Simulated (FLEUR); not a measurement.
# GaNi3: parallel and opposed starts, part 2 of 4

Aim: find out whether GaNi3 carries moments, and which collinear order costs least.

FLEUR MaX-R8.1; PBE; all-electron FLAPW, Dirac cores, scalar-relativistic bands.

So far. Step 2 (Run 1 (ferro +++)): After 27 cycles the largest moment stands at 0.272 μB.

## Step 3: Start 2: antiferro q=(0,0,1/2) +--++-

Another pattern of signs weighs the neighbour shells otherwise.

This order needs a doubled cell of 8 atoms. The mesh is halved along the doubled vector, so that both cells sample the same points. The k list default-1 (kpts.xml, not shown) is a Γ-centred 8×8×4 mesh.

inp.xml

```
<?xml version="1.0" encoding="UTF-8" standalone="no"?>
<fleurInput fleurInputVersion="0.39">
   <comment>
      GaNi3
   </comment>
   <calculationSetup>
      <cutoffs Kmax="3.6" Gmax="10.8" GmaxXC="10.8" numbands="0"/>
      <scfLoop itmax="90" minDistance="0.00002" maxIterBroyd="15" imix="Anderson" alpha="0.05" precondParam="0.0" spinf="2.0" sdNocoIR="T"/>
      <coreElectrons ctail="T" frcor="F" kcrel="0" coretail_lmax="0"/>
      <xcFunctional name="pbe" relativisticCorrections="F"/>
      <magnetism jspins="2"/>
      <soc l_soc="F" theta="0.0" phi="0.0" spav="F"/>
      <expertModes spex="0" secvar="F"/>
      <geometryOptimization l_f="F" forcealpha="1.0" forcemix="BFGS" epsdisp="0.00001" epsforce="0.00001"/>
      <ldaU l_linMix="F" mixParam="0.05" spinf="1.0"/>
   </calculationSetup>
   <cell>
      <bzIntegration valenceElectrons="134.0" mode="hist" fermiSmearingEnergy="0.00183747">
         <kPointListSelection listName="default-1"/>
         <xi:include xmlns:xi="http://www.w3.org/2001/XInclude" href="kpts.xml"> </xi:include>
      </bzIntegration>
      <xi:include xmlns:xi="http://www.w3.org/2001/XInclude" href="sym.xml"> </xi:include>
      <bulkLattice scale="1.0">
         <bravaisMatrix>
            <row-1>    6.6830890491617030     0.0000000000000000     0.0000000000000000</row-1>
            <row-2>    0.0000000000000000     6.6830890491617030     0.0000000000000000</row-2>
            <row-3>    0.0000000000000000     0.0000000000000000    13.3661780983234060</row-3>
         </bravaisMatrix>
      </bulkLattice>
   </cell>
   <atomSpecies>
      <species name="Gallium (Ga)" element="Ga" atomicNumber="31">
         <mtSphere radius="2.3" gridPoints="761" logIncrement="0.016"/>
         <atomicCutoffs lmax="8" lnonsphr="6"/>
         <electronConfig flipSpins="F">
            <coreConfig>(1s1/2) (2s1/2) (2p1/2) (2p3/2) (3s1/2) (3p1/2) (3p3/2)</coreConfig>
            <valenceConfig>(4s1/2) (3d3/2) (3d5/2) (4p1/2) (4p3/2)</valenceConfig>
            <stateOccupation state="(4p1/2)" spinUp="0.166667" spinDown="0.166667"/>
            <stateOccupation state="(4p3/2)" spinUp="0.333333" spinDown="0.333333"/>
         </electronConfig>
         <energyParameters s="4" p="4" d="3" f="4"/>
      </species>
      <species name="Nickel (Ni1.001" element="Ni" atomicNumber="28">
         <mtSphere radius="2.3" gridPoints="761" logIncrement="0.016"/>
         <atomicCutoffs lmax="8" lnonsphr="6"/>
         <electronConfig flipSpins="F">
            <coreConfig>(1s1/2) (2s1/2) (2p1/2) (2p3/2)</coreConfig>
            <valenceConfig>(3s1/2) (3p1/2) (3p3/2) (4s1/2) (3d3/2) (3d5/2)</valenceConfig>
            <stateOccupation state="(3d3/2)" spinUp="1.6" spinDown="1.6"/>
            <stateOccupation state="(3d5/2)" spinUp="2.9005" spinDown="1.8995"/>
         </electronConfig>
         <energyParameters s="4" p="4" d="3" f="4"/>
         <lo type="SCLO" l="0" n="3" eDeriv="0"/>
         <lo type="SCLO" l="1" n="3" eDeriv="0"/>
      </species>
      <species name="Nickel (Ni-1.001" element="Ni" atomicNumber="28">
         <mtSphere radius="2.3" gridPoints="761" logIncrement="0.016"/>
         <atomicCutoffs lmax="8" lnonsphr="6"/>
         <electronConfig flipSpins="F">
            <coreConfig>(1s1/2) (2s1/2) (2p1/2) (2p3/2)</coreConfig>
            <valenceConfig>(3s1/2) (3p1/2) (3p3/2) (4s1/2) (3d3/2) (3d5/2)</valenceConfig>
            <stateOccupation state="(3d3/2)" spinUp="1.6" spinDown="1.6"/>
            <stateOccupation state="(3d5/2)" spinUp="1.8995" spinDown="2.9005"/>
         </electronConfig>
         <energyParameters s="4" p="4" d="3" f="4"/>
         <lo type="SCLO" l="0" n="3" eDeriv="0"/>
         <lo type="SCLO" l="1" n="3" eDeriv="0"/>
      </species>
   </atomSpecies>
   <atomGroups>
      <atomGroup species="Gallium (Ga)">
         <relPos label="                   1">.0000000000 .0000000000 .0000000000</relPos>
         <force calculate="T" relaxXYZ="TTT"/>
      </atomGroup>
      <atomGroup species="Gallium (Ga)">
         <relPos label="                   2">.0000000000 .0000000000 1.000/2.000</relPos>
         <force calculate="T" relaxXYZ="TTT"/>
      </atomGroup>
      <atomGroup species="Nickel (Ni1.001">
         <relPos label="                   3">1.000/2.000 .0000000000 1.000/4.000</relPos>
         <relPos label="                   6">.0000000000 1.000/2.000 -1.000/4.000</relPos>
         <force calculate="T" relaxXYZ="TTT"/>
      </atomGroup>
      <atomGroup species="Nickel (Ni-1.001">
         <relPos label="                   4">1.000/2.000 .0000000000 -1.000/4.000</relPos>
         <relPos label="                   5">.0000000000 1.000/2.000 1.000/4.000</relPos>
         <force calculate="T" relaxXYZ="TTT"/>
      </atomGroup>
      <atomGroup species="Nickel (Ni1.001">
         <relPos label="                   7">1.000/2.000 1.000/2.000 .0000000000</relPos>
         <force calculate="T" relaxXYZ="TTT"/>
      </atomGroup>
      <atomGroup species="Nickel (Ni-1.001">
         <relPos label="                   8">1.000/2.000 1.000/2.000 1.000/2.000</relPos>
         <force calculate="T" relaxXYZ="TTT"/>
      </atomGroup>
   </atomGroups>
   <output dos="F" band="F" slice="F">
      <bandDOS minEnergy="-.5*Htr" maxEnergy="0.5*Htr" sigma="0.015" storeEVData="T"/>
      <plotting iplot="0" polar="F">
         <plot TwoD="T" vec1="  1.0  0.0  0.0" vec2="  0.0  1.0  0.0" vec3="  0.0  0.0  1.0" zero="  0.0  0.0  0.0" file="plot"/>
      </plotting>
      <moessbauerParams electricFieldGradient="F" isomerShift="F" coreHyperfine="F" valenceHyperfine="F"/>
   </output>
</fleurInput>
```

crystal.txt

```
GaNi3
&input film=F cartesian=F /
3.53653842330  0.00000000000  0.00000000000
0.00000000000  3.53653842330  0.00000000000
0.00000000000  0.00000000000  7.07307684660
1.8897261246
1.0 1.0 1.0

8
31 0.00000000000  0.00000000000  0.00000000000
31 0.00000000000  0.00000000000  0.50000000000
28 0.50000000000  0.00000000000  0.25000000000 : 1.001
28 0.50000000000  0.00000000000  0.75000000000 : -1.001
28 0.00000000000  0.50000000000  0.25000000000 : -1.001
28 0.00000000000  0.50000000000  0.75000000000 : 1.001
28 0.50000000000  0.50000000000  0.00000000000 : 1.001
28 0.50000000000  0.50000000000  0.50000000000 : -1.001

&kpt div1=8 div2=8 div3=4 gamma=T /
```

Run with:

```bash
$ OMP_NUM_THREADS=1 inpgen -f crystal.txt > inpgen.log  # inp.xml is then edited as shown
$ OMP_NUM_THREADS=1 mpirun -n 4 fleur_MPI > fleur.log
```

Output:

```text
[banner, memory and clock lines left out]
Welcome to FLEUR        (www.flapw.de)
      MaX-Release 8.1          (www.max-centre.eu)

 ========== k-point set info ==========
 Selected k-point list: default-1
 k-point list type: mesh
 0 x 0 x 0
 Number of k points: 48

 ------------Calculation Setup---------------------------
 Number of PE/node        :            4
 Number of OMP-threads    :            1
 k-points in parallel     :            4
 pe's per k-point         :            1
 No of k-point loops      :           12
 Eigenvalue solver        :       lapack
 Number of basis functions:          536
 Approximate size of matrices (H+S) per k-point:         0.009 GB
 Iteration:     1   Distance:      23.14210841 me/bohr^3
 Iteration:     2   Distance:      21.62631359 me/bohr^3
 Iteration:     3   Distance:      17.69890562 me/bohr^3
 Iteration:     4   Distance:       9.42981413 me/bohr^3
 Iteration:     5   Distance:       8.09906056 me/bohr^3
 Iteration:     6   Distance:       6.81220615 me/bohr^3
 Iteration:     7   Distance:       3.52515406 me/bohr^3
 Iteration:     8   Distance:       3.39407881 me/bohr^3
 Iteration:     9   Distance:       3.23984269 me/bohr^3
 Iteration:    10   Distance:       3.77766735 me/bohr^3
[... 22 iterations left out ...]
 Iteration:    33   Distance:       0.00125560 me/bohr^3
 Iteration:    34   Distance:       0.00107725 me/bohr^3
 Iteration:    35   Distance:       0.00033887 me/bohr^3
 Iteration:    36   Distance:       0.00030126 me/bohr^3
 Iteration:    37   Distance:       0.00024207 me/bohr^3
 Iteration:    38   Distance:       0.00011024 me/bohr^3
 Iteration:    39   Distance:       0.00012336 me/bohr^3
 Iteration:    40   Distance:       0.00007430 me/bohr^3
 Iteration:    41   Distance:       0.00003332 me/bohr^3
 Iteration:    42   Distance:       0.00001702 me/bohr^3

 ********************************************************************
 Run finished successfully
 Stop message:
   all done
 ********************************************************************

--- out.xml (last complete iteration) ---
<iteration numberForCurrentRun="   42" overallNumber="   42">
         [... left out ...]
         <bandgap value="0.0000001154" units="eV"/>
         <sumValenceSingleParticleEnergies value="-99.1476702976" units="Htr"/>
         <FermiEnergy value="0.3488882435" units="Htr"/>
         <valenceDensity>
            <mtCharges spin="1">
               <mtCharge atomType="1" total="5.8332083" s="0.4123666" p="0.4171290" d="4.9813830" f="0.0172383"/>
               <mtCharge atomType="2" total="5.8332080" s="0.4123664" p="0.4171288" d="4.9813830" f="0.0172383"/>
               <mtCharge atomType="3" total="8.6192456" s="1.2171688" p="3.2186126" d="4.1667273" f="0.0129385"/>
               <mtCharge atomType="4" total="8.6192457" s="1.2171688" p="3.2186126" d="4.1667274" f="0.0129385"/>
               <mtCharge atomType="5" total="8.6192453" s="1.2171687" p="3.2186123" d="4.1667274" f="0.0129385"/>
               <mtCharge atomType="6" total="8.6192464" s="1.2171689" p="3.2186128" d="4.1667277" f="0.0129385"/>
            </mtCharges>
            <mtCharges spin="2">
               <mtCharge atomType="1" total="5.8332083" s="0.4123666" p="0.4171289" d="4.9813830" f="0.0172383"/>
               <mtCharge atomType="2" total="5.8332080" s="0.4123664" p="0.4171288" d="4.9813830" f="0.0172383"/>
               <mtCharge atomType="3" total="8.6192458" s="1.2171688" p="3.2186126" d="4.1667275" f="0.0129385"/>
               <mtCharge atomType="4" total="8.6192458" s="1.2171688" p="3.2186126" d="4.1667275" f="0.0129385"/>
               <mtCharge atomType="5" total="8.6192465" s="1.2171687" p="3.2186123" d="4.1667286" f="0.0129385"/>
               <mtCharge atomType="6" total="8.6192454" s="1.2171689" p="3.2186128" d="4.1667267" f="0.0129385"/>
            </mtCharges>
            <spinDependentCharge spin="1" total="66.9999997" interstitial="3.6181089" mtSpheres="63.3818908"/>
            <spinDependentCharge spin="2" total="67.0000003" interstitial="3.6181089" mtSpheres="63.3818914"/>
            <totalCharge value="134.0000000000"/>
         </valenceDensity>
         [... left out ...]
         <magneticMomentsInMTSpheres units="muBohr">
            <globalMagMoment atomType="1" vec="0.00000   0.00000   0.00000"/>
            <localMagMoment atomType="1" vec="0.00000   0.00000   0.00000"/>
            <globalMagMoment atomType="2" vec="0.00000   0.00000   0.00000"/>
            <localMagMoment atomType="2" vec="0.00000   0.00000   0.00000"/>
            <globalMagMoment atomType="3" vec="0.00000   0.00000   0.00000"/>
            <localMagMoment atomType="3" vec="0.00000   0.00000   0.00000"/>
            <globalMagMoment atomType="4" vec="0.00000   0.00000   0.00000"/>
            <localMagMoment atomType="4" vec="0.00000   0.00000   0.00000"/>
            <globalMagMoment atomType="5" vec="0.00000   0.00000   0.00000"/>
            <localMagMoment atomType="5" vec="0.00000   0.00000   0.00000"/>
            <globalMagMoment atomType="6" vec="0.00000   0.00000   0.00000"/>
            <localMagMoment atomType="6" vec="0.00000   0.00000   0.00000"/>
         </magneticMomentsInMTSpheres>
         [... left out ...]
         <totalEnergy value="   -13013.2960696854" units="Htr">
            <sumOfEigenvalues value="    -7451.3709602880">
               <coreElectrons value="-7352.2232899904"/>
               <valenceElectrons value="-99.1476702976"/>
            </sumOfEigenvalues>
            <densityCoulombPotentialIntegral value="-19994.5930404404"/>
            <densityEffectivePotentialIntegral value="-20687.5510276853"/>
            <chargeDenXCDenIntegral value="-533.2580500448"/>
            <FockExchangeEnergyValence value="0.0000000000"/>
            <FockExchangeEnergyCore value="0.0000000000"/>
         [... left out ...]
            <tkbTimesEntropy value="0.0034545164"/>
            <freeEnergy value="-13013.2995242018"/>
            <extrapolationTo0K value="-13013.2977969436"/>
         </totalEnergy>
         <densityConvergence units="me/bohr^3">
            <chargeDensity spin="1" distance="0.0000105763"/>
            <chargeDensity spin="2" distance="0.0000096336"/>
            <overallChargeDensity distance="0.0000109383"/>
            <spinDensity distance="0.0000170200"/>
         </densityConvergence>
      </iteration>
```

Wall time 3 min (4 MPI ranks of AMD EPYC 9R14 (Zen 4), shared host); peak memory 0.5 GiB; 12 min of CPU time.

The spin moment in the muffin-tin sphere vanishes on all atoms.

Numbers from this step:

* free energy: -354109.9197 eV
* program's band gap on this mesh (in a metal only a level spacing): 1.15e-7 eV
* final state: non-magnetic

It lies 4.49 meV a seeded atom over the first start.

## Step 4: Order 3, typed as antiferro q=(1/2,1/2,1/2) +-+-+-

Reversing part of the moments tests the sign of the couplings between them.

The cell is doubled to 8 atoms to hold this order. The mesh is halved along the doubled vector, so that both cells sample the same points. The k list default-1 (kpts.xml, not shown) is a Γ-centred 4×8×8 mesh.

inp.xml: that of step 3 with these lines changed.

```diff
@@ -24,5 +24,5 @@
          <bravaisMatrix>
-            <row-1>    6.6830890491617030     0.0000000000000000     0.0000000000000000</row-1>
-            <row-2>    0.0000000000000000     6.6830890491617030     0.0000000000000000</row-2>
-            <row-3>    0.0000000000000000     0.0000000000000000    13.3661780983234060</row-3>
+            <row-1>   13.3661780983234060     0.0000000000000000     0.0000000000000000</row-1>
+            <row-2>    6.6830890491617030     6.6830890491617030     0.0000000000000000</row-2>
+            <row-3>    6.6830890491617030     0.0000000000000000     6.6830890491617030</row-3>
          </bravaisMatrix>
@@ -75,3 +75,3 @@
       <atomGroup species="Gallium (Ga)">
-         <relPos label="                   2">.0000000000 .0000000000 1.000/2.000</relPos>
+         <relPos label="                   2">1.000/2.000 .0000000000 .0000000000</relPos>
          <force calculate="T" relaxXYZ="TTT"/>
@@ -79,4 +79,4 @@
       <atomGroup species="Nickel (Ni1.001">
-         <relPos label="                   3">1.000/2.000 .0000000000 1.000/4.000</relPos>
-         <relPos label="                   6">.0000000000 1.000/2.000 -1.000/4.000</relPos>
+         <relPos label="                   3">.0000000000 .0000000000 1.000/2.000</relPos>
+         <relPos label="                   7">.0000000000 1.000/2.000 .0000000000</relPos>
          <force calculate="T" relaxXYZ="TTT"/>
@@ -84,4 +84,4 @@
       <atomGroup species="Nickel (Ni-1.001">
-         <relPos label="                   4">1.000/2.000 .0000000000 -1.000/4.000</relPos>
-         <relPos label="                   5">.0000000000 1.000/2.000 1.000/4.000</relPos>
+         <relPos label="                   4">1.000/2.000 .0000000000 1.000/2.000</relPos>
+         <relPos label="                   8">1.000/2.000 1.000/2.000 .0000000000</relPos>
          <force calculate="T" relaxXYZ="TTT"/>
@@ -89,3 +89,3 @@
       <atomGroup species="Nickel (Ni1.001">
-         <relPos label="                   7">1.000/2.000 1.000/2.000 .0000000000</relPos>
+         <relPos label="                   5">1.000/2.000 1.000/2.000 1.000/2.000</relPos>
          <force calculate="T" relaxXYZ="TTT"/>
@@ -93,3 +93,3 @@
       <atomGroup species="Nickel (Ni-1.001">
-         <relPos label="                   8">1.000/2.000 1.000/2.000 1.000/2.000</relPos>
+         <relPos label="                   6">.0000000000 1.000/2.000 1.000/2.000</relPos>
          <force calculate="T" relaxXYZ="TTT"/>
```

crystal.txt

```
GaNi3
&input film=F cartesian=F /
7.07307684660  0.00000000000  0.00000000000
3.53653842330  3.53653842330  0.00000000000
3.53653842330  0.00000000000  3.53653842330
1.8897261246
1.0 1.0 1.0

8
31 0.00000000000  0.00000000000  0.00000000000
31 0.50000000000  0.00000000000  0.00000000000
28 0.00000000000  0.00000000000  0.50000000000 : 1.001
28 0.50000000000  0.00000000000  0.50000000000 : -1.001
28 0.50000000000  0.50000000000  0.50000000000 : 1.001
28 0.00000000000  0.50000000000  0.50000000000 : -1.001
28 0.00000000000  0.50000000000  0.00000000000 : 1.001
28 0.50000000000  0.50000000000  0.00000000000 : -1.001

&kpt div1=4 div2=8 div3=8 gamma=T /
```

Output:

```text
[banner, memory and clock lines left out]
Welcome to FLEUR        (www.flapw.de)
      MaX-Release 8.1          (www.max-centre.eu)

 ========== k-point set info ==========
 Selected k-point list: default-1
 k-point list type: mesh
 0 x 0 x 0
 Number of k points: 80

 [... set-up left out ...]
 Iteration:     1   Distance:      21.88549202 me/bohr^3
 Iteration:     2   Distance:      20.43890756 me/bohr^3
 Iteration:     3   Distance:      16.79129008 me/bohr^3
 Iteration:     4   Distance:      11.75889239 me/bohr^3
 Iteration:     5   Distance:       8.52792784 me/bohr^3
[...]
<sumOfEigenvalues value="    -7451.3709013030">
               <coreElectrons value="-7352.2232655623"/>
               <valenceElectrons value="-99.1476357408"/>
            </sumOfEigenvalues>
         [... left out ...]
            <freeEnergy value="-13013.2995240240"/>
            <extrapolationTo0K value="-13013.2977967657"/>
         </totalEnergy>
         <densityConvergence units="me/bohr^3">
            <chargeDensity spin="1" distance="0.0000095470"/>
            <chargeDensity spin="2" distance="0.0000107279"/>
            <overallChargeDensity distance="0.0000136276"/>
            <spinDensity distance="0.0000150584"/>
         </densityConvergence>
      </iteration>
```

Elapsed: 5 min, on 4 MPI ranks; peak memory 0.6 GiB; 20 min of CPU time.

The spin moment in the muffin-tin sphere vanishes on all atoms.

This step gave:

```
free energy                                                       : -354109.9197 eV
program's band gap on this mesh (in a metal only a level spacing) : 0 eV
final state                                                       : non-magnetic
```

It lies 4.49 meV a seeded atom over the first start.

[end of part 2 of 4]

[Logs and program files are shortened in this print: banners, set-up blocks, solver, clock and traceback lines can be left out without a mark of their own.]

[Logs are printed without paths, hosts, clocks, repeated set-up lines and the standing remarks that a program may print on its own settings, such as how far it seeks lower states.]

[Hosts, paths, dates, database ids (printed as entryN), source tags and the programs' standing remarks are cut or masked in the printed files.]

[Where a cell is said to come from a database of computed structures, the database is the Materials Project.]
